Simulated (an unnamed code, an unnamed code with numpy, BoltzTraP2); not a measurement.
# Carriers in Rb2Te, part 2 of 2

How do electrons and holes move in Rb2Te? Find the band edges, their curvature and the transport coefficients against doping.

unnamed code; DFT LDA, scalar-relativistic, plane waves, PAW.

So far, gap on the ground-state mesh (eV): step 2 (a first look on a coarse mesh) 1.65; step 3 (relaxation) 1.80; step 5 (tighter thresholds) 1.81. The relaxed cell has a = 8.264 Å (conventional setting).

## (7) Effective masses

The curvature is taken from levels at small steps around each extremum, in 13 directions and at two step lengths.

Contents of input.yaml:

```yaml
crystal:
  lattice:
    - [0.0, 4.1321133754, 4.1321133754]
    - [4.1321133754, 0.0, 4.1321133754]
    - [4.1321133754, 4.1321133754, 0.0]
  atoms:
    - { symbol: Rb, position: [0.25, 0.25, 0.25] }
    - { symbol: Rb, position: [0.75, 0.75, 0.75] }
    - { symbol: Te, position: [0.0, 0.0, 0.0] }
kpoints:
  mp_grid: { grid: [6, 6, 6] }
hamiltonian:
  xc: lda
scf:
  occupations: { method: gaussian, width: 0.01 }
  n_extra_bands: 9
output:
  eigenvalues: true
  eigenstates:
    kpoints:
      - [0.0, 0.0, 0.0]
      - [0.0, 0.00526117, 0.00526117]
      - [0.00526117, 0.0, 0.00526117]
      - [0.00526117, 0.00526117, 0.0]
      - [0.003720209, 0.003720209, 0.007440418]
      - [-0.003720209, 0.003720209, 0.0]
      - [0.003720209, 0.007440418, 0.003720209]
      - [-0.003720209, 0.0, 0.003720209]
      [... 151 more points cut here ...]
checkpoint:
  read: start.run
  write: ck
  compress: false
  write_wavefunctions: false
  write_every: 100000
```

On the command line:

```
> dft run input.yaml --threads 2 --pin off --max-ram 5120MiB --backend cpu --events-out ev --progress --plain --runs-dir out
```

Numbers of over 12 decimals in the logs are rounded to 6 here.

What it wrote:

```text
[...]
Crystal: 3 atoms, lattice volume = 141.106 Å³
Basis set: ecut = 420 eV, 2733 PW (Γ)
Bands: 26, of which v1, the nominal top of the filled ones, is band 17 counted from 1 (16 counted from 0)
Symmetry: 48 space group operations
[...]
k-points: 16 of 216
[...]
SCF iter   2: F=-13171.767103 eV  HF=-13171.767103 eV  |F-HF|=7.28e-12  |Δ(HF+E_count)|=   1.09e-6  Δρ=7.05e-8  dr2=3.69e-12  ethr=1.00e-12  ⟨swp⟩=6.2  Hψ=1780  notcnv=0
SCF 1 converged in 2 iterations: F = -13171.767103 eV  dr2 = 3.69e-12
[...]
SCF converged after 2 iterations
Free energy (F): -13171.767103 eV
[...]
Internal energy: -13171.767103 eV  (E = F + TS)
E sigma→0 (E₀):  -13171.767103 eV
Fermi energy:    4.133438 eV
[...]
--- Band table (eV; the first three rows and the last of 16) ---
  k-point 0: bands = [... 13 lower, -5.5185, 2.9114, 2.9114, 2.9114, 5.0368, 7.4449, 7.4449, 9.7225, ... 5 higher]
  k-point 1: bands = [... 13 lower, -5.4253, 2.7334, 2.9564, 2.9564, 5.5937, 7.5073, 7.5073, 9.0397, ... 5 higher]
  k-point 2: bands = [... 13 lower, -5.2661, 2.5643, 3.0493, 3.0493, 6.5316, 7.7040, 7.7040, 8.0565, ... 5 higher]
  k-point 15: bands = [... 13 lower, -5.1408, 2.5101, 2.9744, 3.2227, 6.1509, 7.4431, 8.1974, 8.8243, ... 5 higher]
```

The job ended after 12 s (2 threads of Arm Neoverse V1, shared host; peak memory 0.51 GiB; 24 s of CPU time).

This step gave:

* gap: 1.807 eV
* least direct gap at the extrema: 2.125 eV

Principal masses from central differences at 0.008 and 0.03 1/Å; none where several bands meet, where no mass tensor could be fitted or where the gap at the point is too small for a parabola. Band extrema:

| band | point | k1 | k2 | k3 | valleys in the zone | degeneracy | E - E_VBM (eV) | direct gap there (eV) | m1 (m_e) | m2 (m_e) | m3 (m_e) | DOS mass of one valley (m_e) | conductivity mass (m_e) | non-parabolicity (1/eV) |
| --- | --- | --- | --- | --- | --- | --- | --- | --- | --- | --- | --- | --- | --- | --- |
| conduction | Γ | 0 | 0 | 0 | 1 | 1 | 1.807 | 2.125 | 0.277 | 0.277 | 0.277 | 0.277 | 0.277 | - |
| conduction | X | 0 | -0.5 | -0.5 | 3 | 1 | 2.805 | 2.805 | 0.623 | 1.57 | 1.57 | 1.16 | 1.04 | - |
| valence | X | 0 | -0.5 | -0.5 | 3 | 2 | 0 | 2.805 | - | - | - | - | - | - |

Cartesian directions of the cell. Directional masses, by row:

| band | point | branch from the edge | offset from the edge (eV) | m along 100 (m_e) | m along 010 (m_e) | m along 001 (m_e) | m along 110 (m_e) | m along 101 (m_e) | m along 011 (m_e) | m along 111 (m_e) |
| --- | --- | --- | --- | --- | --- | --- | --- | --- | --- | --- |
| conduction | Γ | 1 | 0 | 0.277 | 0.277 | 0.277 | 0.277 | 0.277 | 0.277 | 0.277 |
| conduction | X | 1 | 0 | 0.623 | 1.58 | 1.58 | 0.892 | 0.892 | 1.57 | 1.04 |
| valence | X | 1 | 0 | 2.95 | 23 | 23 | 5.22 | 5.22 | 7.69 | 5.01 |
| valence | X | 2 | 0 | 2.95 | 0.837 | 0.837 | 1.31 | 1.31 | 0.903 | 1.18 |

Band alignment, in eV, zero at the valence-band maximum:

|  | energy (eV) |
| --- | --- |
| conduction Γ | 1.81 |
| conduction X | 2.81 |
| valence X | 0.00 |
| valence X | 0.00 |

The refined gap is 1.807 eV, within a few meV of the value on the ground-state mesh. Spin–orbit coupling is left out, and with these heavy atoms it can move the edges and change the masses.

## (8) Boltzmann transport at constant relaxation time

The bands are interpolated by star functions and summed on a fine mesh. With rigid bands and one relaxation time τ, the Seebeck coefficient is free of τ and the conductivities scale with it.

This step: DFT LDA, scalar-relativistic, plane waves, PAW (unnamed code with numpy post-processing).

This step gave:

```
hole density-of-states mass at 300 K     : 17 m_e, all valleys
electron density-of-states mass at 300 K : 0.281 m_e, all valleys; rough where light
gap used                                 : 1.807 eV
```

Rigid bands, constant relaxation time; rows that the mesh does not resolve are left out; x, y and z agree. Transport, by row, the first 40 of 47 rows:

| T (K) | doping (cm^-3, + holes) | mu - E_VBM (eV) | S x (uV/K) | sigma/tau x (1/(Ω m s)) | kappa_e/tau x (W/(m K s)) | S² sigma/tau x (W/(m K² s)) | R_H, B along z (cm³/C) | Lorenz number (1e-8 V²/K²) | conductivity mass (m_e) | minority/majority carriers | mean S with tau ~ 1/DOS (uV/K) |
| --- | --- | --- | --- | --- | --- | --- | --- | --- | --- | --- | --- |
| 300 | -1.00e21 | 2.778 | -14.2 | 5.75e19 | 4.39e14 | 1.17e10 | -0.00626 | 2.54 | 0.49 | 3.80e-47 | 38.4 |
| 300 | -3.00e20 | 2.316 | -20.6 | 2.30e19 | 1.67e14 | 9.74e9 | -0.0208 | 2.43 | 0.368 | 7.40e-39 | -10.3 |
| 300 | -1.00e20 | 2.067 | -40.8 | 8.76e18 | 6.19e13 | 1.46e10 | -0.0623 | 2.36 | 0.322 | 3.30e-34 | -19.1 |
| 300 | -3.00e19 | 1.924 | -85 | 2.81e18 | 1.85e13 | 2.03e10 | -0.208 | 2.2 | 0.301 | 2.80e-31 | -51 |
| 300 | -1.00e19 | 1.855 | -150.1 | 9.58e17 | 5.85e12 | 2.16e10 | -0.626 | 2.03 | 0.294 | 1.20e-29 | -107.8 |
| 300 | -3.00e18 | 1.808 | -239.9 | 2.91e17 | 1.68e12 | 1.67e10 | -2.09 | 1.93 | 0.291 | 2.50e-28 | -193.6 |
| 300 | -1.00e18 | 1.775 | -330.2 | 9.74e16 | 5.52e11 | 1.06e10 | -6.27 | 1.89 | 0.289 | 2.70e-27 | -282.3 |
| 300 | -1.00e17 | 1.714 | -526.5 | 9.76e15 | 5.47e10 | 2.71e9 | -62.7 | 1.87 | 0.289 | 2.90e-25 | -478 |
| 300 | 1.00e17 | 0.2527 | 1015 | 5.27e14 | 2.05e9 | 5.43e8 | 85.7 | 1.29 | 5.34 | 2.90e-25 | 1007 |
| 300 | 1.00e18 | 0.1931 | 816.3 | 5.27e15 | 2.05e10 | 3.51e9 | 8.57 | 1.29 | 5.34 | 2.90e-27 | 808.5 |
| 300 | 3.00e18 | 0.1647 | 721.6 | 1.58e16 | 6.14e10 | 8.24e9 | 2.86 | 1.29 | 5.34 | 3.20e-28 | 713.9 |
| 300 | 1.00e19 | 0.1336 | 617.9 | 5.27e16 | 2.05e11 | 2.01e10 | 0.858 | 1.29 | 5.34 | 2.90e-29 | 610.1 |
| 300 | 3.00e19 | 0.105 | 523.2 | 1.58e17 | 6.15e11 | 4.33e10 | 0.286 | 1.3 | 5.35 | 3.20e-30 | 515.5 |
| 300 | 1.00e20 | 0.0735 | 419.4 | 5.26e17 | 2.06e12 | 9.25e10 | 0.086 | 1.3 | 5.36 | 2.80e-31 | 411.8 |
| 300 | 3.00e20 | 0.0438 | 324.8 | 1.57e18 | 6.22e12 | 1.66e11 | 0.0288 | 1.32 | 5.39 | 3.00e-32 | 317.5 |
| 300 | 1.00e21 | 0.0082 | 221.3 | 5.13e18 | 2.13e13 | 2.51e11 | 0.00883 | 1.39 | 5.5 | 2.30e-33 | 214.9 |
| 600 | -1.00e21 | 2.745 | -30.8 | 5.61e19 | 8.98e14 | 5.32e10 | -0.00641 | 2.67 | 0.502 | 3.50e-23 | 38 |
| 600 | -3.00e20 | 2.31 | -41 | 2.28e19 | 3.23e14 | 3.84e10 | -0.0208 | 2.36 | 0.37 | 5.20e-19 | -18.1 |
| 600 | -1.00e20 | 2.058 | -79 | 8.62e18 | 1.14e14 | 5.39e10 | -0.0625 | 2.2 | 0.327 | 2.00e-16 | -42 |
| 600 | -3.00e19 | 1.905 | -148.4 | 2.74e18 | 3.30e13 | 6.03e10 | -0.208 | 2.01 | 0.309 | 1.30e-14 | -100.2 |
| 600 | -1.00e19 | 1.818 | -229.9 | 9.31e17 | 1.07e13 | 4.92e10 | -0.626 | 1.91 | 0.303 | 2.10e-13 | -177.2 |
| 600 | -3.00e18 | 1.745 | -328.4 | 2.81e17 | 3.15e12 | 3.03e10 | -2.09 | 1.86 | 0.3 | 2.90e-12 | -273.9 |
| 600 | -1.00e18 | 1.685 | -421.5 | 9.40e16 | 1.04e12 | 1.67e10 | -6.26 | 1.85 | 0.3 | 2.80e-11 | -366.5 |
| 600 | -1.00e17 | 1.564 | -619.2 | 9.41e15 | 1.04e11 | 3.61e9 | -62.6 | 1.84 | 0.299 | 2.80e-9 | -563.9 |
| 600 | 1.00e17 | 0.5469 | 1069 | 4.46e14 | 3.04e9 | 5.10e8 | 96.9 | 1.14 | 6.32 | 2.80e-9 | 1075 |
| 600 | 1.00e18 | 0.4278 | 870.6 | 4.46e15 | 3.04e10 | 3.38e9 | 9.69 | 1.14 | 6.32 | 2.80e-11 | 876.7 |
| 600 | 3.00e18 | 0.371 | 776 | 1.34e16 | 9.13e10 | 8.06e9 | 3.23 | 1.14 | 6.32 | 3.20e-12 | 782 |
| 600 | 1.00e19 | 0.3087 | 672.2 | 4.46e16 | 3.04e11 | 2.01e10 | 0.969 | 1.14 | 6.32 | 2.80e-13 | 678.3 |
| 600 | 3.00e19 | 0.2518 | 577.5 | 1.34e17 | 9.13e11 | 4.46e10 | 0.323 | 1.14 | 6.32 | 3.20e-14 | 583.6 |
| 600 | 1.00e20 | 0.1891 | 473.8 | 4.45e17 | 3.05e12 | 9.99e10 | 0.097 | 1.14 | 6.33 | 2.80e-15 | 480 |
| 600 | 3.00e20 | 0.1311 | 379.1 | 1.33e18 | 9.17e12 | 1.91e11 | 0.0324 | 1.15 | 6.36 | 3.10e-16 | 385.6 |
| 600 | 1.00e21 | 0.0647 | 275.2 | 4.37e18 | 3.09e13 | 3.31e11 | 0.00983 | 1.18 | 6.45 | 2.50e-17 | 282.9 |
| 900 | -3.00e20 | 2.3 | -61.7 | 2.25e19 | 4.65e14 | 8.54e10 | -0.0209 | 2.3 | 0.376 | 2.70e-12 | -27 |
| 900 | -1.00e20 | 2.042 | -112.5 | 8.43e18 | 1.58e14 | 1.07e11 | -0.0627 | 2.09 | 0.334 | 2.20e-10 | -66.2 |
| 900 | -3.00e19 | 1.872 | -193.8 | 2.66e18 | 4.61e13 | 1.00e11 | -0.209 | 1.93 | 0.318 | 6.60e-9 | -139.2 |
| 900 | -1.00e19 | 1.763 | -280.8 | 9.02e17 | 1.51e13 | 7.11e10 | -0.627 | 1.86 | 0.313 | 8.10e-8 | -223.4 |
| 900 | -3.00e18 | 1.661 | -381.7 | 2.72e17 | 4.50e12 | 3.96e10 | -2.09 | 1.84 | 0.311 | 1.00e-6 | -323.2 |
| 900 | -1.00e18 | 1.573 | -475.5 | 9.08e16 | 1.50e12 | 2.05e10 | -6.27 | 1.83 | 0.31 | 9.40e-6 | -416.7 |
| 900 | -1.00e17 | 1.394 | -673.3 | 9.10e15 | 1.51e11 | 4.13e9 | -62.6 | 1.85 | 0.31 | 9.50e-4 | -614.5 |
| 900 | 1.00e17 | 0.854 | 1042 | 4.01e14 | 4.61e10 | 4.36e8 | 60.4 | 12.8 | 7.03 | 9.50e-4 | - |

Mean of the diagonal. The Seebeck coefficient by p-type doping:

| p-type doping (cm^-3) | 300 K (μV/K) | 600 K (μV/K) | 900 K (μV/K) |
| --- | --- | --- | --- |
| 1.0e17 | 1015 | 1069 | 1042 |
| 1.0e18 | 816 | 871 | 894 |
| 3.0e18 | 722 | 776 | 800 |
| 1.0e19 | 618 | 672 | 697 |
| 3.0e19 | 523 | 578 | 602 |
| 1.0e20 | 419 | 474 | 498 |
| 3.0e20 | 325 | 379 | 403 |
| 1.0e21 | 221 | 275 | 299 |

The density of states has structure finer than the step of the table below, so its rows give means over 0.2 eV, whole bins alone (the curve runs from -1.5 to 3.3 eV). Peaks (eV: height): -0.66: 12.0, -0.22: 18.1.

Density of states against energy, zero at the valence-band maximum; means over each step:

| energy (eV) | density of states (states/eV/cell) |
| --- | --- |
| -1.2 | 0 |
| -1.0 | 0.151 |
| -0.8 | 2.73 |
| -0.6 | 6.88 |
| -0.4 | 2.55 |
| -0.2 | 12.1 |
| 0.0 | 5.60 |
| 0.2 | 0 |
| 0.4 | 0 |
| 0.6 | 0 |
| 0.8 | 0 |
| 1.0 | 0 |
| 1.2 | 0 |
| 1.4 | 0 |
| 1.6 | 0 |
| 1.8 | 0.0137 |
| 2.0 | 0.0703 |
| 2.2 | 0.114 |
| 2.4 | 0.164 |
| 2.6 | 0.218 |
| 2.8 | 0.664 |
| 3.0 | 2.49 |
| 3.2 | 2.87 |

Settings: bands on 12×12×12 points, 491 star functions (5 a point), sums on 77×77×77; no shift of the gap.

The thermal density-of-states mass of electrons, 0.28 mₑ, agrees with 0.28 mₑ from the curvature and the valley count.

## (9) The same bands in BoltzTraP2

A public code on the same bands checks the own sums.

This step: DFT LDA, scalar-relativistic, plane waves, PAW; rigid bands, constant relaxation time (BoltzTraP2 26.3.1).

On the command line:

```
> btp2 -vv -n 2 interpolate -m 5 -e -0.1 -E 0.1 boltztrap.boltztrap
> btp2 -vv -n 2 integrate interpolation.bt2 300:1000:300
```

What it wrote:

```text
[... loader messages cut ...]
INFO    │ successfully loaded a VASP calculation
INFO    │ Fermi energy: 0.151901
INFO    │ Number of independent second-order linear response tensors: 1
INFO    │ Nvalence (before BANDANA) = 34.0
INFO    │ BANDANA output
INFO    │ 14 0.084213 0.106992 True
INFO    │ 15 0.100562 0.118698 True
INFO    │ 16 0.106992 0.118698 True
INFO    │ 17 0.185100 0.260695 True
INFO    │ Nvalence (after BANDANA chops off low and high lying bands) = 6.0
INFO    │ there are 72 irreducible k points in the input
INFO    │ 360 irreducible k points have been requested
INFO    │ 48 unique rotations
INFO    │ 17280 total k points in the sphere
INFO    │ 469 irreducible k points have been generated
INFO    │ the interpolation took 0.0548 s
INFO    │ about to save the results to <dir>
INFO    │ saving the results took 0.0258 s
INFO    │ successfully loaded a BT2 calculation
INFO    │ Fermi energy: 0.151901
INFO    │ sucessfully loaded interpolation.bt2
INFO    │ rebuilding the bands took 0.161 s
INFO    │ computing the DOS took 0.0978 s
INFO    │ smoothing the DOS took 0.000624 s
INFO    │ Temperatures: [300. 600. 900.]
INFO    │ Fermi level from DFT: 0.151901
INFO    │ Refined Fermi level: 0.151781
INFO    │ Intrinsic chemical potential for each T: [0.15178136 0.15178136 0.15178136]
INFO    │ Chemical potentials: [0.11053534 0.11100943 0.11148353 0.11195762 0.11243171 0.1129058
INFO    │  ...
INFO    │ computing the FD moments took 0.0701 s
INFO    │ trace output file: interpolation.trace
INFO    │ conductivity/seebeck output file: interpolation.condtens
INFO    │ Hall coefficient output file: interpolation.halltens
INFO    │ JSON output file: interpolation.btj
```

It took 3.9 s on 2 threads; peak memory 0.53 GiB.

Resolved: 1.6 or more steps of the interpolation mesh to the thermal or Fermi wavevector, and some 400 points in the thermal shell; interpolated between the rows of .condtens and .halltens to the stated doping; x, y and z agree. Transport, by row:

| T (K) | doping (cm^-3, + holes) | mu - E_VBM (eV) | S x (uV/K) | sigma/tau x (1/(Ω m s)) | kappa_e/tau x (W/(m K s)) | R_H xyz, B along z (cm³/C) | resolved by the mesh |
| --- | --- | --- | --- | --- | --- | --- | --- |
| 300 | -1.00e21 | 2.779 | -26.8 | 5.82e19 | 4.29e14 | -0.00615 | yes |
| 300 | -3.00e20 | 2.315 | -15.5 | 2.18e19 | 1.79e14 | -0.022 | no |
| 300 | -1.00e20 | 2.066 | -39.5 | 8.42e18 | 6.56e13 | -0.0649 | no |
| 300 | -3.00e19 | 1.925 | -88.1 | 2.90e18 | 1.78e13 | -0.201 | no |
| 300 | -1.00e19 | 1.856 | -150.6 | 9.40e17 | 6.06e12 | -0.639 | no |
| 300 | -1.00e18 | 1.775 | -327.5 | 9.61e16 | 5.63e11 | -6.36 | no |
| 300 | 1.00e18 | 0.1936 | 815 | 5.28e15 | 2.07e10 | 8.62 | yes |
| 300 | 1.00e19 | 0.134 | 616.6 | 5.28e16 | 2.09e11 | 0.862 | yes |
| 300 | 3.00e19 | 0.1055 | 522 | 1.58e17 | 6.26e11 | 0.287 | yes |
| 300 | 1.00e20 | 0.0739 | 418.3 | 5.26e17 | 2.09e12 | 0.0864 | yes |
| 300 | 3.00e20 | 0.0442 | 323.8 | 1.57e18 | 6.32e12 | 0.0289 | yes |
| 300 | 1.00e21 | 0.0085 | 220.7 | 5.13e18 | 2.16e13 | 0.00886 | yes |
| 600 | -1.00e21 | 2.745 | -32.5 | 5.58e19 | 9.02e14 | -0.00644 | yes |
| 600 | -3.00e20 | 2.31 | -41 | 2.27e19 | 3.26e14 | -0.0209 | yes |
| 600 | -1.00e20 | 2.058 | -78.6 | 8.59e18 | 1.14e14 | -0.0627 | no |
| 600 | -3.00e19 | 1.905 | -148.7 | 2.76e18 | 3.27e13 | -0.207 | no |
| 600 | -1.00e19 | 1.819 | -231.1 | 9.32e17 | 1.06e13 | -0.625 | yes |
| 600 | -1.00e18 | 1.685 | -422.3 | 9.37e16 | 1.05e12 | -6.28 | yes |
| 600 | 1.00e18 | 0.4281 | 870.2 | 4.46e15 | 3.03e10 | 9.72 | yes |
| 600 | 1.00e19 | 0.309 | 671.9 | 4.46e16 | 3.05e11 | 0.972 | yes |
| 600 | 3.00e19 | 0.2521 | 577.2 | 1.34e17 | 9.16e11 | 0.324 | yes |
| 600 | 1.00e20 | 0.1894 | 473.4 | 4.45e17 | 3.06e12 | 0.0974 | yes |
| 600 | 3.00e20 | 0.1314 | 378.7 | 1.33e18 | 9.20e12 | 0.0325 | yes |
| 600 | 1.00e21 | 0.0649 | 275 | 4.37e18 | 3.09e13 | 0.00986 | yes |
| 900 | -1.00e21 | 2.704 | -47.5 | 5.39e19 | 1.30e15 | -0.00664 | yes |
| 900 | -3.00e20 | 2.3 | -62.2 | 2.25e19 | 4.66e14 | -0.0209 | yes |
| 900 | -1.00e20 | 2.042 | -112.2 | 8.42e18 | 1.59e14 | -0.0628 | yes |
| 900 | -3.00e19 | 1.873 | -193.7 | 2.67e18 | 4.60e13 | -0.208 | yes |
| 900 | -1.00e19 | 1.763 | -281.1 | 9.03e17 | 1.50e13 | -0.625 | yes |
| 900 | -1.00e18 | 1.574 | -475.8 | 9.09e16 | 1.49e12 | -6.26 | yes |
| 900 | 1.00e18 | 0.6758 | 894.3 | 3.92e15 | 3.53e10 | 9.53 | yes |
| 900 | 1.00e19 | 0.4971 | 696.3 | 3.92e16 | 3.20e11 | 0.956 | yes |
| 900 | 3.00e19 | 0.4118 | 601.6 | 1.18e17 | 9.60e11 | 0.319 | yes |
| 900 | 1.00e20 | 0.318 | 497.8 | 3.92e17 | 3.20e12 | 0.0956 | yes |
| 900 | 3.00e20 | 0.2316 | 403 | 1.17e18 | 9.61e12 | 0.0319 | yes |
| 900 | 1.00e21 | 0.134 | 298.8 | 3.85e18 | 3.21e13 | 0.00954 | yes |

Where its mesh resolves the carriers it lies within 13 µV/K of the own sums, in the mean over directions.

## (10) Outcome

| Item | Value |
| --- | --- |
| gap | 1.807 eV, indirect |
| valence-band maximum | X |
| conduction-band minimum | Γ |
| electron masses (mₑ) | 0.277, 0.277, 0.277 |
| hole valleys | 3 |
| hole masses along [100], from the top branch down (mₑ) | 2.95, 2.95 |
| hole masses along [111], from the top branch down (mₑ) | 5.01, 1.18 |
| Seebeck coefficient at 300 K, n-type 1e19 cm⁻³ (x, y, z) | -150, -150, -150 µV/K |
| Seebeck coefficient at 300 K, p-type 1e19 cm⁻³ (x, y, z) | 618, 618, 618 µV/K |

**Reading.** Rb2Te has an indirect gap of 1.81 eV at this level, from X to Γ, with conductivity masses of 0.28 mₑ (from the curvature) for electrons and 5.3 mₑ (thermal average) for holes. The conduction valley is nearly isotropic. The valence top is 2-fold degenerate, so holes have several branches whose masses depend on direction. At 1e20 cm⁻³ and 300 K the power factor over τ is larger for holes, by a factor of 6.3; equal relaxation times are assumed, which favours heavy bands. BoltzTraP2 and the finer own interpolation differ by 0 µV/K in the median over 28 shared points, 13 at most. Between 1e17 and 1e18 cm⁻³ the Seebeck coefficient of holes falls by 198 µV/K, the (k/e) ln 10 = 198 µV/K a decade of a non-degenerate gas. At 300 K and 1e18 cm⁻³ the holes give a Lorenz number of 1.29e-8 V²/K², against 1.86e-8 for one parabolic band: bands that are flat along one direction or narrow against kT pull it down (1.49e-8 in two dimensions). Holes this heavy tend to trap themselves as small polarons, for which band transport fails. Semilocal functionals usually give gaps that are too small, and light masses that are too light along with them. Spin–orbit coupling is left out, which can shift and split bands of the heavier elements.

[Launcher and loader lines and one remark on files are left out of these logs.]

[Logs are printed without paths, hosts, clocks, repeated set-up lines and the standing remarks that a program may print on its own settings, such as how far it seeks lower states.]

[Hosts, paths, dates, database ids (printed as entryN), source tags and the programs' standing remarks are cut or masked in the printed files.]
